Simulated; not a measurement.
**What other settings do to the phonons of BaF2 (Frankdicksonite, Fm-3m)**

Aim: a phonon run on BaF2 (Frankdicksonite, Fm-3m) at the usual settings, then tests of other inputs against it.

Method: DFT LDA, scalar-relativistic, plane waves, PAW.

### Step 1. The structure

The structure is cubic, space group Fm-3m (No. 225). The conventional cell has a = 6.044 Å, b = 6.044 Å, c = 6.044 Å, α = 90.00°, β = 90.00°, γ = 90.00°. Ba has 8 F at 2.62 Å nearest. Nearest to F lie 4 Ba at 2.62 Å. Farther neighbours and most contacts between anions are not listed.

### Step 2. Modes at Γ

The cell comes from relaxations at this level that are not shown. The zone centre comes first: it holds the modes that light can see, as far as symmetry allows. The response to a homogeneous field gives the Born charges and the dielectric tensor, and its change with displacement the Raman tensors.

File input.yaml:

```yaml
crystal:
  lattice:
    - [0.0, 3.0222339554, 3.0222339554]
    - [3.0222339554, 0.0, 3.0222339554]
    - [3.0222339554, 3.0222339554, 0.0]
  atoms:
    - { symbol: Ba, position: [0.0, 0.0, 0.0] }
    - { symbol: F, position: [0.25, 0.25, 0.25] }
    - { symbol: F, position: [0.75, 0.75, 0.75] }
kpoints:
  mp_grid: { grid: [8, 8, 8] }
hamiltonian:
  xc: lda
scf:
  occupations: { method: fixed }
output:
  eigenvalues: true
phonons:
  method: dfpt
  dielectric: true
  rigid_motions: translations
  raman: true
```

Started as:

```
$ dft run input.yaml --threads 4 --pin off --max-ram 7168MiB --backend cpu --events-out ev --progress --plain --runs-dir out
```

Numbers of over 12 decimals in the logs are rounded to 6 here.

The program printed:

```text
Engine: dft, aarch64-unknown-linux-gnu
Pseudopotentials: kind: paw
Pseudopotential: Ba, paw, valence charge 10, recommended cutoff 420 eV (normal), Ba.paw
Pseudopotential: F, paw, valence charge 7, recommended cutoff 420 eV (normal), F.paw
Functional definition: SPW92
  exchange = slater_x
  correlation = pw_c
Crystal: 3 atoms, lattice volume = 55.210 Å³
Basis set: ecut = 420 eV, 1067 PW (Γ), exchange–correlation on 60×60×60 points (8 copies of the dense FFT grid, shifted against one another)
Bands: 16, of which v1, the nominal top of the filled ones, is band 12 counted from 1 (11 counted from 0)
Symmetry: 48 space group operations
k-points: 95 of 512 (irreducible under 4 space group operations, time reversal used)
Non-local potential: Ba, projectors of the file, l = 0: 3, l = 1: 2, l = 2: 2, l = 3: 2
Non-local potential: F, projectors of the file, l = 0: 2, l = 1: 2, l = 2: 1
PAW form: soft (Blöchl's): semilocal exchange-correlation on the pseudo side does not see the compensation charge
PAW frozen core: Ba, regenerated for the run's functional, and the local potential with it (the file was generated under x = pbe(κ = 0.804, μ = 0.219515), c = pbe(β = 0.066725))
PAW frozen core: F, regenerated for the run's functional, and the local potential with it (the file was generated under x = pbe(κ = 0.804, μ = 0.219515), c = pbe(β = 0.066725))
PAW one-centre angular grid: Ba, 194 points (default); XC on 64 Gauss nodes
PAW one-centre angular grid: F, 110 points (default); XC on 64 Gauss nodes
Initial density: superposition of atomic densities (neutral atoms: chi_scale 0, normalization atom), corrected by the library's trained network
Initial wavefunctions: pseudopotential atomic-orbital guess
Functional: x = slater, c = lda
SCF iter   1: F=—  HF=-7373.382401 eV  |F-HF|=—  |Δ(HF+E_count)|=         —  Δρ=1.67e-2  dr2=1.16e-1  ethr=1.77e-3  ⟨swp⟩=4.6  Hψ=7933  notcnv=0  defer=151
preconditioner: auto → none  [insulator: Δε(μ)=6.494 eV  Ē_g=16.688 eV  n_scr=14 (ndim 8)  ℏωp=24.5 eV  f_vac=0.124  ε∞_Penn≈3.2]
SCF iter   2: F=—  HF=-7373.361139 eV  |F-HF|=—  |Δ(HF+E_count)|=   2.13e-2  Δρ=1.12e-2  dr2=3.77e-2  ethr=4.81e-4  ⟨swp⟩=2.3  Hψ=3594  notcnv=0  defer=142
SCF iter   3: F=—  HF=-7373.349857 eV  |F-HF|=—  |Δ(HF+E_count)|=   1.13e-2  Δρ=1.46e-3  dr2=5.60e-4  ethr=1.57e-4  ⟨swp⟩=2.5  Hψ=2372  notcnv=0  defer=173
SCF iter   4: F=—  HF=-7373.349708 eV  |F-HF|=—  |Δ(HF+E_count)|=   1.49e-4  Δρ=1.46e-4  dr2=5.16e-6  ethr=2.33e-6  ⟨swp⟩=2.7  Hψ=3351  notcnv=0  defer=175
SCF iter   5: F=—  HF=-7373.349706 eV  |F-HF|=—  |Δ(HF+E_count)|=   1.22e-6  Δρ=1.19e-5  dr2=6.18e-8  ethr=2.15e-8  ⟨swp⟩=2.0  Hψ=2573  notcnv=0  defer=91
SCF iter   6: F=—  HF=-7373.349706 eV  |F-HF|=—  |Δ(HF+E_count)|=   1.29e-7  Δρ=2.79e-6  dr2=2.35e-9  ethr=2.57e-10  ⟨swp⟩=2.0  Hψ=2654  notcnv=0  defer=51
SCF iter   7: F=-7373.349706 eV  HF=-7373.349706 eV  |F-HF|=2.73e-12  |Δ(HF+E_count)|=  3.42e-10  Δρ=1.54e-7  dr2=3.90e-12  ethr=1.00e-12  ⟨swp⟩=10.0  Hψ=11905  notcnv=0
SCF 1 converged in 7 iterations: F = -7373.349706 eV  dr2 = 3.90e-12
  greatest PAW one-centre occupation: 0.956 electrons in one spin orbital (limit 2), on the Ba atom at site 0 (counted from 0), in its partial waves of l = 0
DFPT response loops at Γ: preconditioner auto → none (the input reference at scf.mixing.eps_inf says where Resta's filter doesn't serve); β = 0.50; Broyden in place of MSR1
── the response to a field inside a basis, on 8×8×8 k-points: an SCF that follows is theirs, and a resumed run solves both again ──
Bands: 13, of which v1, the nominal top of the filled ones, is band 12 counted from 1 (11 counted from 0)
k-points: 60 of 512 (irreducible under 12 space group operations)
Initial density: handed on by an earlier stage of this run
Initial wavefunctions: pseudopotential atomic-orbital guess (no wavefunctions were taken with the density)
Eigensolver: Dense (60 Hₖ)
SCF iter   1: F=—  HF=-7373.353512 eV  |F-HF|=—  |Δ(HF+E_count)|=         —  Δρ=8.11e-4  dr2=6.02e-5  ethr=1.00e-1
preconditioner: auto → none  [insulator: Δε(μ)=6.878 eV  Ē_g=15.114 eV  n_scr=14 (ndim 8)  ℏωp=24.5 eV  f_vac=0.108  ε∞_Penn≈3.6]
SCF iter   2: F=—  HF=-7373.353488 eV  |F-HF|=—  |Δ(HF+E_count)|=   2.34e-5  Δρ=3.25e-4  dr2=2.71e-5  ethr=2.51e-7
SCF iter   3: F=—  HF=-7373.353483 eV  |F-HF|=—  |Δ(HF+E_count)|=   5.44e-6  Δρ=2.06e-4  dr2=5.63e-6  ethr=1.13e-7
SCF iter   4: F=—  HF=-7373.353481 eV  |F-HF|=—  |Δ(HF+E_count)|=   2.15e-6  Δρ=1.34e-5  dr2=3.20e-8  ethr=2.34e-8
SCF iter   5: F=—  HF=-7373.353481 eV  |F-HF|=—  |Δ(HF+E_count)|=  5.66e-10  Δρ=1.81e-6  dr2=6.40e-10  ethr=1.33e-10
SCF iter   6: F=-7373.353481 eV  HF=-7373.353481 eV  |F-HF|=2.73e-12  |Δ(HF+E_count)|=  1.46e-11  Δρ=5.53e-8  dr2=8.12e-13  ethr=2.67e-12
SCF 1 converged in 6 iterations: F = -7373.353481 eV  dr2 = 8.12e-13
DFPT response loops at Γ: mixed as the last ones told, above
DFPT response loops at Γ: mixed as the last ones told, above
DFPT response loops at Γ: mixed as the last ones told, above
SCF converged after 7 iterations
Free energy (F): -7373.349706 eV
Harris-Foulkes:  -7373.349706 eV  (|F-HF|=2.73e-12)
Internal energy: -7373.349706 eV  (E = F + TS)
E sigma→0 (E₀):  -7373.349706 eV
Fermi energy:    3.460107 eV
--- Per-component energies (eV) ---
  E_band       = -91.481879
  E_kinetic    = 582.252113
  E_local      = -1495.737154  (includes V_loc(G=0)·N_el)
  E_nonlocal   = 211.538225
  E_hartree    = 561.917045
  E_xc         = -325.218346
  E_vxc        = -340.792545  (∫ρ·V_xc dr)
  E_paw        = -5432.623992  (= ΣΔE_a)
  E_vpaw       = -172.580623  (= ΣTr[D̂ρ^β])
  E_aug_tail   = 0.004041  (compensation charges beyond the density's cutoff)
  E_ewald      = -1475.990657
  E_core_change = 0.509019  (= ΣΔE_core)
  E_smearing   = -0.000000  (= −TS)
  E_closure    = -0.000000  (closes the sum)
  Σ components = -7373.349706   (vs F -7373.349706, Δ=0.00e0)
--- Band table (eV; the first three rows and the last of 95) ---
  k-point 0: bands = [... 8 lower, 1.6649, 3.2941, 3.2941, 3.2941, 10.2257, 12.9055, 12.9055, 15.4766]
  k-point 1: bands = [... 8 lower, 1.8704, 3.1725, 3.2773, 3.2773, 10.6045, 12.8844, 12.8844, 15.2478]
  k-point 2: bands = [... 8 lower, 2.3563, 2.9332, 3.2524, 3.2524, 11.4480, 12.8653, 12.8653, 14.6732]
  k-point 94: bands = [... 8 lower, 3.0272, 3.0685, 3.0685, 3.1212, 10.8966, 13.5750, 13.7670, 13.7670]
--- Phonons (Γ-DFPT): 2 representative perturbations + reference, on 95 of 512 k-points (Σ response iterations 7) ---
  k mesh reduced under 4 symmetry operations, with k and −k counted as one. Each operation leaves every solved perturbation unchanged. A smaller set is not considered because the run solves the response to a homogeneous field
  ASR residual: 2.789e-5 → 0.000e0 eV/Å²; symmetrization residual: 6.537e-7 eV/Å²
  ASR residual per site (eV/Å²): 1.90e-5 2.79e-5 2.79e-5
  Γ frequencies (cm⁻¹): 0.00 0.00 0.00 200.39 200.39 200.39 255.40 255.40 255.40
  ε∞ (high-frequency dielectric tensor):
        2.468711    -0.000000    -0.000000
        0.000000     2.468711     0.000000
        0.000000    -0.000000     2.468711
  ε⁰ (static dielectric tensor: ions relaxed, cell fixed):
        7.667058     0.000000    -0.000000
        0.000000     7.667058    -0.000000
       -0.000000    -0.000000     7.667058
  ε⁰ − ε∞ (ionic part):
        5.198347     0.000000    -0.000000
        0.000000     5.198347    -0.000000
       -0.000000    -0.000000     5.198347
  softest optical mode at Γ: 200.39 cm⁻¹; the repairs (sum rule, projections) moved no ω² at Γ by more than (0.70 cm⁻¹)²
  Born effective charges Z* (e; rows j = field, columns β = displacement):
    site 0:
         2.64021    0.00000   -0.00000
         0.00000    2.64021    0.00000
         0.00000   -0.00000    2.64021
    site 1:
        -1.32010   -0.00000    0.00000
        -0.00000   -1.32010   -0.00000
         0.00000    0.00000   -1.32010
    site 2:
        -1.32010    0.00000    0.00000
        -0.00000   -1.32010   -0.00000
         0.00000    0.00000   -1.32010
  Z* charge neutrality: 1.390e-5 e pre-enforcement
  k-mesh period / interband length: 34.2 Å / 0.95 Å = 35.89 at k = (0.0000, 0.0000, 0.0000), direct gap 6.932 eV — 14 or more, which is no proof of convergence
  Raman tensors (in the event stream and the table raman_tensors.tsv): an entry may err by 6.2e-3 Å², one of the second-order susceptibility by 2.0e-20 pm/V (basis, points and sum rule); their sum over the sites missed zero by 4.441e-16 Å² ahead of its enforcement
  optical modes at Γ without the LO–TO term, one row a degenerate level:
      ω (cm⁻¹)  modes    IR ((D/Å)²/amu)  static Raman (Å⁴/amu)  depolarisation
        200.39      3            16.2105                 0.0000               —
        255.40      3             0.0000                 7.2988           0.750
  optical modes at Γ + LO–TO along q̂ = [1.0000, 0.0000, 0.0000]:
      ω (cm⁻¹)  modes    IR ((D/Å)²/amu)  static Raman (Å⁴/amu)  depolarisation
        200.39      2            10.8070                 0.0000               —
        255.40      3             0.0000                 7.2988           0.750
        353.15      1             5.4035                 0.0000               —
  optical modes at Γ + LO–TO along q̂ = [0.0000, 1.0000, 0.0000]:
      ω (cm⁻¹)  modes    IR ((D/Å)²/amu)  static Raman (Å⁴/amu)  depolarisation
        200.39      2            10.8070                 0.0000               —
        255.40      3             0.0000                 7.2988           0.750
        353.15      1             5.4035                 0.0000               —
  optical modes at Γ + LO–TO along q̂ = [0.0000, 0.0000, 1.0000]:
      ω (cm⁻¹)  modes    IR ((D/Å)²/amu)  static Raman (Å⁴/amu)  depolarisation
        200.39      2            10.8070                 0.0000               —
        255.40      3             0.0000                 7.2988           0.750
        353.15      1             5.4035                 0.0000               —
```

Wall time 3.6 min (4 threads of Arm Neoverse N1, shared host); peak memory 0.91 GiB; 9.2 min of CPU time.

Numbers from this step:

```yaml
gap_on_the_k_mesh: 6.766 eV
volume_per_atom: 18.40 Å³
sum_rule_residual_before_enforcement: 2.79e-5 eV/Å²
miss_of_the_charge_sum_rule: 1.39e-5 e
point_group: m-3m
highest_optical_mode_at_the_zone_centre_no_lo_to_term: 255.4 cm⁻¹
lowest_optical_zone_centre_mode: 200.4 cm⁻¹
mean_high_frequency_dielectric_constant: 2.469
largest_born_charge_third_of_the_trace: 2.640 e
mean_static_dielectric_constant: 7.667
top_of_the_zone_centre_spectrum_with_the_field: 353.1 cm⁻¹
```

Without the LO-TO term. Patterns of degenerate modes are one choice out of their space. The modes at Γ (shares of kinetic energy by element, %):

```
mode  frequency (cm⁻¹)  symmetry  Ba %  F %
   1               0.0  acoustic    78   22
   2               0.0  acoustic    78   22
   3               0.0  acoustic    78   22
   4             200.4       T1u    22   78
   5             200.4       T1u    22   78
   6             200.4       T1u    22   78
   7             255.4       T2g     0  100
   8             255.4       T2g     0  100
   9             255.4       T2g     0  100
```

Displacements in mode 5 (200.4 cm⁻¹), the largest set to 1:
```
Ba1  0.00  0.00 -0.28
F2   0.00  0.00  1.00
F3   0.00  0.00  1.00
```

Displacements in mode 7 (255.4 cm⁻¹), the largest set to 1:
```
Ba1  0.00  0.00  0.00
F2   0.36 -1.00 -0.06
F3  -0.36  1.00  0.06
```

Before it was imposed, the acoustic sum rule was missed by 2.8e-5 eV/Å² and the charge sum rule by 1.4e-5 e. Small misses are needed for a sound result but don't prove that mesh and cutoff are converged. The lowest optical mode is real, 200 cm⁻¹.

### Step 3. Phonons on a q mesh

Stability and thermal properties need the whole zone. Linear response on a 4×4×4 q mesh gives force constants as far as a supercell of that size would, and the tensors from the zone-centre run are typed in so that the long-range dipole term is interpolated apart.

input.yaml, the sections that differ from step 2:

```yaml
phonons:
  method: dfpt
  qmesh: [4, 4, 4]
  temperatures: { t_max: 1000, t_step: 50 }
  qpath:
    path:
      - [[0.0, 0.0, 0.0], [0.5, 0.0, 0.5], [0.625, 0.25, 0.625]]
      - [[0.375, 0.375, 0.75], [0.0, 0.0, 0.0], [0.5, 0.5, 0.5], [0.5, 0.25, 0.75], [0.5, 0.0, 0.5]]
    npoints: 10
  non_analytic_term:
    high_frequency_dielectric_tensor: [[2.4687, 0.0, 0.0], [0.0, 2.4687, 0.0], [0.0, 0.0, 2.4687]]
    born_effective_charges:
      - { species: Ba, tensor: [[2.6402, 0.0, 0.0], [0.0, 2.6402, 0.0], [0.0, 0.0, 2.6402]] }
      - { species: F, tensor: [[-1.3201, 0.0, 0.0], [0.0, -1.3201, 0.0], [0.0, 0.0, -1.3201]] }
      - { species: F, tensor: [[-1.3201, 0.0, 0.0], [0.0, -1.3201, 0.0], [0.0, 0.0, -1.3201]] }
    source: "zone-centre run at this cell"
# crystal, kpoints, hamiltonian, scf, output: as in step 2
```

The program printed:

```text
Warning: phonons: the dynamical matrix that this run interpolates holds no multipole term above the dipole-dipole one, and a site of this crystal is no centre of inversion, so its interpolated transverse optical and acoustic branches and sound speeds can stay off near Gamma, and the density of states and the thermodynamics with them. What a run solves at a wave vector of phonons.qpoints, Gamma apart, where the deck admits one, is free of this, and under fd what a larger phonons.supercell samples
[...]
Crystal: 3 atoms, lattice volume = 55.210 Å³
Basis set: ecut = 420 eV, 1067 PW (Γ), exchange–correlation on 60×60×60 points (8 copies of the dense FFT grid, shifted against one another)
Bands: 16, of which v1, the nominal top of the filled ones, is band 12 counted from 1 (11 counted from 0)
Symmetry: 48 space group operations
k-points: 29 of 512
[...]
SCF iter   1: F=—  HF=-7373.382391 eV  |F-HF|=—  |Δ(HF+E_count)|=         —  Δρ=1.68e-2  dr2=1.16e-1  ethr=1.77e-3  ⟨swp⟩=4.6  Hψ=2420  notcnv=0  defer=44
[...]
SCF iter   7: F=-7373.349706 eV  HF=-7373.349706 eV  |F-HF|=1.82e-12  |Δ(HF+E_count)|=  3.52e-10  Δρ=1.52e-7  dr2=3.83e-12  ethr=1.00e-12  ⟨swp⟩=8.8  Hψ=3783  notcnv=0
SCF 1 converged in 7 iterations: F = -7373.349706 eV  dr2 = 3.83e-12
[...]
NSCF: frozen V_eff on 29 k-points
[...]
DFPT response loops at q = (0, 0, 0) (fractional): preconditioner auto → none (the input reference at scf.mixing.eps_inf says where Resta's filter doesn't serve); β = 0.50; Broyden in place of MSR1
[...]
SCF converged after 7 iterations
Free energy (F): -7373.349706 eV
[...]
Internal energy: -7373.349706 eV  (E = F + TS)
E sigma→0 (E₀):  -7373.349706 eV
Fermi energy:    3.460107 eV
[...]
--- Band table (eV; the first three rows and the last of 29) ---
  k-point 0: bands = [... 8 lower, 1.6649, 3.2941, 3.2941, 3.2941, 10.2257, 12.9055, 12.9055, 15.4766]
  k-point 1: bands = [... 8 lower, 1.8704, 3.1725, 3.2773, 3.2773, 10.6045, 12.8844, 12.8844, 15.2478]
  k-point 2: bands = [... 8 lower, 2.3563, 2.9332, 3.2524, 3.2524, 11.4480, 12.8653, 12.8653, 14.6732]
  k-point 28: bands = [... 8 lower, 3.0272, 3.0685, 3.0685, 3.1212, 10.8966, 13.5750, 13.7670, 13.7670]
--- Phonons (Γ-DFPT): 2 representative perturbations + reference (Σ response iterations 7) ---
  ASR residual: 3.072e-5 → 0.000e0 eV/Å²; symmetrization residual: 2.331e-7 eV/Å²
  ASR residual per site (eV/Å²): 1.93e-5 3.07e-5 3.07e-5
  Γ frequencies (cm⁻¹): 0.00 0.00 0.00 200.39 200.39 200.39 255.40 255.40 255.40
--- Phonons (arbitrary-q DFPT): 8 irreducible q on the 4×4×4 mesh ---
  q = [0.0000, 0.0000, 0.0000] (star 1, of the zone-centre solve; hermiticity 1.06e-7, symmetrization 8.12e-14): -0.00 -0.00 -0.00 200.39 200.39 200.39 255.40 255.40 255.40
  q = [0.0000, 0.0000, 0.2500] (star 8, 2 solved perturbations on 288 of 512 k-point pairs; hermiticity 3.12e-7, symmetrization 2.05e-13): 48.05 48.05 104.21 205.79 205.79 240.39 246.53 246.53 332.73
[...]
q = [0.0000, 0.2500, 0.2500] (star 6, 4 solved perturbations in 528 linear systems a pass and spin channel, the states on 164 of 512 k-point pairs; hermiticity 1.14e-7, symmetrization 4.97e-14): 62.54 62.54 113.43 197.92 197.92 218.31 249.35 249.35 342.76
[...]
sum rule: each row above includes the acoustic sum rule's correction from the zone centre's row sums; it moved no ω² by more than (0.66 cm⁻¹)²
  mesh force constants: q→R imaginary residual 2.03e-18; ASR residual 3.072e-5 → 0.000e0 eV/Å²; symmetrization residual 8.882e-15 eV/Å²
  interpolated dispersion: 63 rows × 9 modes
  density of states and harmonic sums: on the 20×20×20 q-mesh, interpolated from the force constants of a 4×4×4 supercell (with the dipole–dipole term of supplied tensors)
  largest difference from the sums on the solved wave vectors: F 1.24e-2 eV, S 1.64e-5 and C_V 3.99e-6 eV/K
  zero-point energy: 0.106545 eV/cell   skipped modes (ω ≤ 0): 3   left out of the sums: 4.17e-5 of the cell's modes: C_V's classical limit lies that fraction below 3 k_B per atom; for a crystal, a wire or a layer, F and S can be off by more, and a phonons.interpolated_qmesh denser along its periods is the remedy for the sampling
```

The job ended after 3.5 min (4 threads; peak memory 1.3 GiB).

This step gave:

* sum-rule residual before enforcement: 3.07e-5 eV/Å²
* lowest frequency on the path: 0 cm⁻¹
* highest frequency on the path or at a solved wavevector: 353.1 cm⁻¹
* mean frequency: 191 cm⁻¹
* Debye temperature (second moment): 382 K
* logarithmic mean frequency: 172.1 cm⁻¹
* lowest mode on the q mesh (acoustic modes at Γ apart): 48.05 cm⁻¹
* zero-point energy per atom: 35.51 meV
* heat capacity at 300 K: 23.06 J/(mol atoms K)
* vibrational entropy at 300 K: 30.71 J/(mol atoms K)
* edges of the widest gap between branches, on path and mesh: 255.4, 301.7 cm⁻¹

Frequencies (cm⁻¹) solved at each irreducible wavevector; negative means imaginary. Frequencies by wavevector, by row:

```
q in reciprocal lattice units  star  mode 1  mode 2  mode 3  mode 4  mode 5  mode 6  mode 7  mode 8  mode 9
                        0 0 0     1       0       0       0   200.4   200.4   200.4   255.4   255.4   255.4
                     0 0 0.25     8      48      48   104.2   205.8   205.8   240.4   246.5   246.5   332.7
                     0 0 -0.5     4    67.5    67.5   157.3   214.2   214.2   229.7   234.5   234.5   301.7
                  0 0.25 0.25     6    62.5    62.5   113.4   197.9   197.9   218.3   249.3   249.3   342.8
                  0 0.25 -0.5    24    82.5   104.2   147.5   188.7   201.7   204.4   238.2   246.5   318.9
                 0 0.25 -0.25    12    71.4    99.2   134.7   193.3   210.8   221.6   226.7   253.2   317.1
                  0 -0.5 -0.5     3    96.3    96.3   164.2   164.9   195.8   195.8   240.1   240.1   329.3
              0.25 -0.5 -0.25     6   102.4   133.5   133.5   169.9     191     220     220     255   315.5
```

Symmetry leaves 8 wavevectors to solve. The lowest mode among them, the acoustic zeros apart, lies at q = (0, 0, 0.25) and is real, 48.0 cm⁻¹.

(Part 1 of 3 ends here.)

[Logs are printed without paths, hosts, clocks, repeated set-up lines and the standing remarks that a program may print on its own settings, such as how far it seeks lower states.]

[Hosts, paths, dates, database ids (printed as entryN), source tags and the programs' standing remarks are cut or masked in the printed files.]
